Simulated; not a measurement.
# NaF (Fm-3m):V_F, thermodynamic levels from a 54-atom cell

Charge states of V_F in NaF (Fm-3m), set against the band edges. Model: a cell of 54 host atoms with 1 F taken out.

Calculated with an electronic-structure code; place-levels on HSE06 runs: charge-transition levels and formation energies with image-charge correction and potential alignment at the atomic sites.

## Step 1: Starting point

The cell holds 53 atoms: 27 Na and 26 F. Cell: a = 9.816 Å, b = 9.816 Å, c = 9.816 Å, α = 60.0°, β = 60.0°, γ = 60.0°. It derives from NaF (space group Fm-3m). Nearest the centre at fractional (0.500, 0.500, 0.500): Na50 at 2.31 Å, Na46 at 2.31 Å, Na34 at 2.31 Å, Na44 at 2.31 Å, Na28 at 2.31 Å, Na32 at 2.31 Å, F26 at 3.27 Å, F43 at 3.27 Å.

Structure file:

```xyz
53
Lattice="0.0000 6.9412 6.9412 6.9412 0.0000 6.9412 6.9412 6.9412 0.0000" Properties=species:S:1:pos:R:3 pbc="T T T"
Na    0.0000    0.0000    0.0000
F     2.3137    2.3137    2.3137
Na    2.3137    2.3137    0.0000
F     4.6275    4.6275    2.3137
Na    4.6275    4.6275    0.0000
F     6.9412    6.9412    2.3137
Na    2.3137    0.0000    2.3137
F     4.6275    2.3137    4.6275
Na    4.6275    2.3137    2.3137
F     6.9412    4.6275    4.6275
Na    6.9412    4.6275    2.3137
F     9.2550    6.9412    4.6275
Na    4.6275    0.0000    4.6275
F     6.9412    2.3137    6.9412
Na    6.9412    2.3137    4.6275
F     9.2550    4.6275    6.9412
Na    9.2550    4.6275    4.6275
F    11.5687    6.9412    6.9412
Na    0.0000    2.3137    2.3137
F     2.3137    4.6275    4.6275
Na    2.3137    4.6275    2.3137
F     4.6275    6.9412    4.6275
Na    4.6275    6.9412    2.3137
F     6.9412    9.2550    4.6275
Na    2.3137    2.3137    4.6275
F     4.6275    4.6275    6.9412
Na    4.6275    4.6275    4.6275
Na    6.9412    6.9412    4.6275
F     9.2550    9.2550    6.9412
Na    4.6275    2.3137    6.9412
F     6.9412    4.6275    9.2550
Na    6.9412    4.6275    6.9412
F     9.2550    6.9412    9.2550
Na    9.2550    6.9412    6.9412
F    11.5687    9.2550    9.2550
Na    0.0000    4.6275    4.6275
F     2.3137    6.9412    6.9412
Na    2.3137    6.9412    4.6275
F     4.6275    9.2550    6.9412
Na    4.6275    9.2550    4.6275
F     6.9412   11.5687    6.9412
Na    2.3137    4.6275    6.9412
F     4.6275    6.9412    9.2550
Na    4.6275    6.9412    6.9412
F     6.9412    9.2550    9.2550
Na    6.9412    9.2550    6.9412
F     9.2550   11.5687    9.2550
Na    4.6275    4.6275    9.2550
F     6.9412    6.9412   11.5687
Na    6.9412    6.9412    9.2550
F     9.2550    9.2550   11.5687
Na    9.2550    9.2550    9.2550
F    11.5687   11.5687   11.5687
```

The host's dielectric constants go in as inputs: 1.90 for the electrons alone, 5.29 with the ions, computed on the host (DFPT, PBEsol).

The cell's shortest repeat is 9.8 Å.

## Step 2: Charge states

Levels follow from differences of total energies between charge states, each relaxed by itself.

Random displacements of about 0.05 Å break the site symmetry at the start, so that the relaxation can reach a distorted minimum if there is one. Forces are taken at one point at (¼, ¼, ¼). The cell holds 1 electron more than the neutral one, with a uniform background that keeps it neutral on the whole.

One of the inputs; charge, spin and start change from state to state.

The input, qm1.relax/input.yaml:

```yaml
crystal:
  lattice:
    - [0.0, 2.31374787, 2.31374787]
    - [2.31374787, 0.0, 2.31374787]
    - [2.31374787, 2.31374787, 0.0]
  atoms:
    - { symbol: Na, position: [0.0, 0.0, 0.0] }
    - { symbol: F, position: [0.5, 0.5, 0.5] }
  supercell: [3, 3, 3]
  defects: [{ vacancy: 27 }]
total_charge: -1
basis:
  ecutwfc: 420
  xc_grid: 2
hamiltonian:
  xc: pbesol
kpoints:
  mp_grid: { grid: [1, 1, 1], shift: [0.25, 0.25, 0.25] }
scf:
  occupations: { method: fixed }
  max_iter: 60
output:
  forces: true
  charged_corrections:
    epsilon: 1.9
    static_epsilon: 5.29
    defect_position: [0.5, 0.5, 0.5]
relax:
  f_tol: 0.02
  max_steps: 60
  random_displacement: { amplitude: 0.05, seed: 2497 }
checkpoint:
  write: "../qm1.relax.run"
  compress: false
  write_wavefunctions: true
  write_every: 100000
```

The run is started by

```bash
$ dft run input.yaml --threads 32 --pin off --max-ram 84787MiB --backend cuda --events-out ev --progress --plain --runs-dir out --max-vram 78GiB
```

Exact exchange opens the gap and lessens the self-interaction that spreads bound carriers; this run is a single point that starts from the saved hybrid relaxation.

The run of this state that the levels use, under HSE06:

The input, qm1.hybq/input.yaml:

```yaml
crystal:
  checkpoint: "../qm1.hrelax.run"
  host: checkpoint
total_charge: -1
basis:
  ecutwfc: 420
  xc_grid: 2
hamiltonian:
  xc: hse06
kpoints:
  mp_grid: { grid: [1, 1, 1], shift: [0.25, 0.25, 0.25] }
scf:
  occupations: { method: fixed }
  max_iter: 60
output:
  forces: true
  charged_corrections:
    epsilon: 1.9
    static_epsilon: 5.29
    defect_position: [0.5, 0.5, 0.5]
  eigenvalues: true
checkpoint:
  read: "../qm1.hrelax.run"
  write: "../qm1.hybq.run"
  compress: false
  write_wavefunctions: false
  write_every: 100000
```

Relaxations under PBEsol at one point at (¼, ¼, ¼); times on 1 × NVIDIA GB200 with 32 threads of Arm Neoverse V2, shared host:

```csv
charge,moment (μB),occupations,outcome,steps,largest displacement against the far atoms (Å),time
−1,0,fixed,converged,4,0.05,2.2 s
0,1,fixed,converged,4,0.08,2.8 s
+1,0,fixed,converged,4,0.19,2.1 s
```

Relaxations under HSE06 at the zone centre alone; times on 1 × NVIDIA GB200 with 32 threads of Arm Neoverse V2, shared host:

```csv
charge,moment (μB),occupations,outcome,steps,largest displacement against the far atoms (Å),time
−1,0,fixed,converged,3,0.06,7.1 s
0,1,fixed,converged,2,0.07,7.6 s
+1,0,fixed,converged,1,0.19,3 s
```

Single points under HSE06 at one point at (¼, ¼, ¼); times on 1 × NVIDIA GB200 with 32 threads of Arm Neoverse V2, shared host:

```csv
charge,moment (μB),occupations,outcome,time
−1,0,fixed,converged,4.6 s
0,1,fixed,converged,7.3 s
+1,0,fixed,converged,4.2 s
```

Distances (Å) from the ideal centre to the nearest atoms after relaxation with HSE06:

```csv
charge,moment (μB),1.,2.,3.,4.,5.,6.
−1,0,Na 2.32,Na 2.32,Na 2.32,Na 2.32,Na 2.33,Na 2.33
0,1,Na 2.38,Na 2.38,Na 2.38,Na 2.38,Na 2.39,Na 2.39
+1,0,Na 2.50,Na 2.50,Na 2.50,Na 2.51,Na 2.51,Na 2.51
```

## Step 3: place-levels, HSE06, the zone centre alone

Exact exchange opens the gap and lessens the self-interaction that spreads bound carriers; this run is a single point that starts from the saved hybrid relaxation.

qm1.hyb/input.yaml, as its differences from qm1.hybq/input.yaml of step 2:

```diff
@@ -10,3 +10,3 @@
 kpoints:
-  mp_grid: { grid: [1, 1, 1], shift: [0.25, 0.25, 0.25] }
+  mp_grid: { grid: [1, 1, 1] }
 scf:
@@ -21,5 +21,6 @@
   eigenvalues: true
+  eigenstates: { localisation: true }
 checkpoint:
   read: "../qm1.hrelax.run"
-  write: "../qm1.hybq.run"
+  write: "../qm1.hyb.run"
   compress: false
```

It took 2.5 s on 1 × NVIDIA GB200 with 32 threads of Arm Neoverse V2, shared host; peak memory 1.3 GiB.

The input, levels.hyb.yaml:

```yaml
host:
  run: host.hyb.run
states: [qm1.hyb.run, q0_M1.hyb.run, qp1.hyb.run]
geometry_from:
  qm1.hyb.run: qm1.hrelax.run
  q0_M1.hyb.run: q0_M1.hrelax.run
  qp1.hyb.run: qp1.hrelax.run
chemical_potentials:
  F:
    energy: -805.249335
    dataset: <sha256 of the dataset>
```

The run is started by

```bash
$ dft place-levels levels.hyb.yaml -- --threads 32 --pin off --max-ram 84787MiB
```

Numbers of over 12 decimals in the logs are rounded to 6 here.

What it wrote:

```text
(+1/0) 6.405 eV above the valence edge, 2.104 eV under the conduction edge
(0/-1) 7.863 eV above the valence edge, 0.646 eV under the conduction edge
formation energy of charge +1: +0.171 eV with the Fermi level at the valence edge
formation energy of charge 0: +6.576 eV with the Fermi level at the valence edge
formation energy of charge -1: +14.440 eV with the Fermi level at the valence edge
  edges by hse06, gap 8.509 eV; the host is sampled to repeats of 9.82 Å
[... the lines on each state left out ...]
```

Elapsed: 0.17 s, on 32 threads.

Under HSE06 the gap is 8.51 eV, (+1/0) 6.41, (0/−1) 7.86 eV.

## Step 4: Levels against the band edges, HSE06, one point at (¼, ¼, ¼)

A charged cell interacts with its images and the background, and its potential has another zero than the host's. place-levels removes the first by a point-charge model, screened by the static dielectric constant since the ions have relaxed around the charge, and the second by comparing potentials at atoms far from the defect.

The host is a run of the defect-free crystal in the same cutoffs, grids and k-points, so that basis and sampling errors cancel in part in the differences. The host is run in a cell of 2 atoms on a matching mesh. Its band edges are searched through the zone by a band path, so the gap is smaller than, or equal to, that on the mesh. Chemical potentials are energies per atom of F (F2 molecule), run with the same functional and cutoff.

The input, levels.hybq.yaml:

```yaml
host:
  run: host.hybq.run
states: [qm1.hybq.run, q0_M1.hybq.run, qp1.hybq.run]
geometry_from:
  qm1.hybq.run: qm1.hrelax.run
  q0_M1.hybq.run: q0_M1.hrelax.run
  qp1.hybq.run: qp1.hrelax.run
chemical_potentials:
  F:
    energy: -805.249335
    dataset: <sha256 of the dataset>
```

The run is started by

```bash
$ dft place-levels levels.hybq.yaml -- --threads 32 --pin off --max-ram 84787MiB
```

What it wrote:

```text
[... repeated set-up lines and file paths are left out, and long positions are rounded to six places ...]
(+1/0) 6.464 eV above the valence edge, 2.040 eV under the conduction edge
(0/-1) 8.043 eV above the valence edge, 0.461 eV under the conduction edge
formation energy of charge +1: +0.175 eV with the Fermi level at the valence edge
formation energy of charge 0: +6.639 eV with the Fermi level at the valence edge
formation energy of charge -1: +14.683 eV with the Fermi level at the valence edge
  edges by hse06, gap 8.504 eV; the host is sampled to repeats of 9.82 Å
  the defect's cells are sampled to repeats of 9.82 Å, like sampling
  charge +1: -61224.6560 eV with its correction of +0.339 eV, at epsilon 5.29, aligned at sites: -0.1107 eV, mean over 21 atomic sites at or beyond 4.91 Å from the defect at [0.5000, 0.5000, 0.5000], with +0.000000 for the charge's moments and without [...]
  charge 0: +0.000 eV for its dipole among its images, +0.000 omitted
  charge -1: -61211.4123 eV with its correction of +0.486 eV, at epsilon 5.29, aligned at sites: -0.0365 eV, mean over 21 atomic sites at or beyond 4.91 Å from the defect at [0.5000, 0.5000, 0.5000], with -0.000000 for the charge's moments and without [...]
  of the host: a hybrid's levels can ripple along a path where its exchange mesh is coarse, and an extremum then takes the crest, of which none of its warnings tells: converge the edges in the exchange mesh (kpoints.mp_grid)
  of states[2] (qp1.hybq.run): how wide its charge is, is not read beside other atoms or cores, and a band state would take no correction. [...]
  of states[1] (q0_M1.hybq.run): its alignment with the host at atomic sites is doubtful: the cell is too small to show whether the defect's potential has decayed: take a larger one; stability_check_not_made; [...]
  of states[0] (qm1.hybq.run): how wide its charge is, is not read beside other atoms or cores, and a band state would take no correction. [...]
```

Elapsed: 0.14 s, on 32 threads.

Under HSE06 the gap is 8.50 eV, (+1/0) 6.46, (0/−1) 8.04 eV; the stage before (HSE06, at other k-points) gave a gap of 8.51 eV and levels within 0.18 eV of these.

Levels between the charges placed, in eV above the valence top:

```csv
,gap (eV),(+1/0),(0/−1)
HSE06,8.50,6.46,8.04
```

Corrections by state:

```csv
charge,moment (μB),image terms and alignment (eV),band filling (eV),ε used,"over the lowest of its charge, as the program ranks them, band filling apart (eV)"
+1,0.0,0.339,-,5.29,0.000
0,1.0,0.000,-,-,0.000
−1,0.0,0.486,-,5.29,0.000
```

From the program's caveats on the states, each cut to its opening words:

- charge +1, −1: how wide its charge is, is not read beside other atoms or cores, and a band state would take no correction
- charge +1, 0 (1 μB), −1: its alignment with the host at atomic sites is doubtful: the cell is too small to show whether the defect's potential has decayed: take a larger one
- charge 0 (1 μB): flagged: stability check not made

Chemical potentials of the elements' reference phases, run alike. Formation energy by charge state (elemental references; gap 8.50 eV):

```csv
charge,at valence top (eV),at conduction bottom (eV),correction included (eV)
+1,0.18,8.68,0.34
0,6.64,6.64,0.00
−1,14.68,6.18,0.49
```

Fermi level (eV), lowest formation energy (eV) and a bar:
```
     0.00       0.18 
     0.77       0.95 ####
     1.54       1.72 #######
     2.32       2.49 ###########
     3.09       3.27 ##############
     3.86       4.04 ##################
     4.64       4.82 ######################
     5.41       5.59 #########################
     6.19       6.36 #############################
     6.96       6.64 ##############################
     7.73       6.64 ##############################
     8.50       6.18 ############################
```

## Step 5: place-levels, PBE0 form with 0.526 exact exchange

PBE0 form with 0.526 exact exchange on the same structure is run to see how far the result rests on the functional.

qm1.hyb2/input.yaml, as its differences from qm1.hyb/input.yaml of step 3:

```diff
@@ -8,3 +8,3 @@
 hamiltonian:
-  xc: hse06
+  xc: { preset: pbe0, exx: 0.526 }
 kpoints:
@@ -21,6 +21,5 @@
   eigenvalues: true
-  eigenstates: { localisation: true }
 checkpoint:
   read: "../qm1.hrelax.run"
-  write: "../qm1.hyb.run"
+  write: "../qm1.hyb2.run"
   compress: false
```

Elapsed: 3.8 s, on 1 × NVIDIA GB200 with 32 threads; peak memory 1.5 GiB; 9.8 s of CPU time.

The input, levels.hyb2.yaml:

```yaml
host:
  run: host.hyb2.run
states: [qm1.hyb2.run, q0_M1.hyb2.run, qp1.hyb2.run]
geometry_from:
  qm1.hyb2.run: qm1.hrelax.run
  q0_M1.hyb2.run: q0_M1.hrelax.run
  qp1.hyb2.run: qp1.hrelax.run
```

The run is started by

```bash
$ dft place-levels levels.hyb2.yaml -- --threads 32 --pin off --max-ram 84787MiB
```

What it wrote:

```text
(+1/0) 9.181 eV above the valence edge, 3.452 eV under the conduction edge
(0/-1) 10.929 eV above the valence edge, 1.704 eV under the conduction edge
  edges by {"exchange":"pbe","correlation":"pbe","exx":{"coeff":0.526,"omega":null}}, gap 12.633 eV; the host is sampled to repeats of 9.82 Å
[... the lines on each state left out ...]
```

It took 0.18 s on 32 threads.

Under PBE0 form with 0.526 exact exchange the gap is 12.63 eV, (+1/0) 9.18, (0/−1) 10.93 eV; the stage before (HSE06, at other k-points) gave a gap of 8.50 eV and levels within 2.89 eV of these.

## Step 6: Side by side

Levels between neighbouring charges, in eV above each run's own valence top:

```csv
,gap (eV),(+1/0),(0/−1),GPU time a state at this stage (restarts are quicker than cold starts)
"HSE06, zone centre alone",8.51,6.41,7.86,3.7 s
"HSE06, (¼, ¼, ¼)",8.50,6.46,8.04,5.3 s
"PBE0 form with 0.526 exact exchange on HSE06 structures, zone centre alone",12.63,9.18,10.93,4.3 s
```

## Step 7: What came out

| Item | Value |
| --- | --- |
| gap of the host | 8.50 eV (HSE06) |
| level (plus 1/0) | 6.46 eV above the valence top |
| level (0/minus 1) | 8.04 eV above the valence top |
| lowest of the charges placed, just above the valence top (0.02 eV) | +1 |
| lowest of the charges placed, just below the conduction bottom (0.02 eV) | −1 |
| lowest formation energy at mid-gap of the charges run, elemental references | 4.43 eV |

**Reading.** Of the charges placed (−1, 0 and +1), the lowest changes at 6.46 eV (+1/0) and 8.04 eV (0/−1) above the valence top, in a gap of 8.50 eV. (0/−1) lies nearer to a band edge than the share of the finite-size correction in it (0.49 eV), and that correction holds for a localised charge alone. Charges above +1 and below −1 were not placed, so these runs say nothing of levels that involve them. States placed: +1 at 0 μB; 0 at 1 μB; −1 at 0 μB. Other spin states or structures, where not listed, weren't placed. Under HSE06, the change of sampling (the zone centre alone against one point at (¼, ¼, ¼)) moves a level by 0.18 eV, which is the scale of doubt on levels at the coarser sampling. The program doubts the alignment of potentials for at least one state, a sign that the cell is small. Keep in mind: one k-point off the zone centre stands for the whole zone; where a gas molecule sets a chemical potential or the host's formation energy, its binding is uncorrected.

[Logs are printed without paths, hosts, clocks, repeated set-up lines and the standing remarks that a program may print on its own settings, such as how far it seeks lower states.]

[Hosts, paths, dates, database ids (printed as entryN), source tags and the programs' standing remarks are cut or masked in the printed files.]

[Where a table of states has a column of steps, it counts the stored structures, which are thinned; the runs took as many ionic steps or more.]

[A defect's name tells the site on which it was built; relaxed atoms can leave that site.]

[For some hosts the program warned that the k-mesh of the response run may be too coarse for force constants and the static dielectric constant; such warnings are not shown here.]
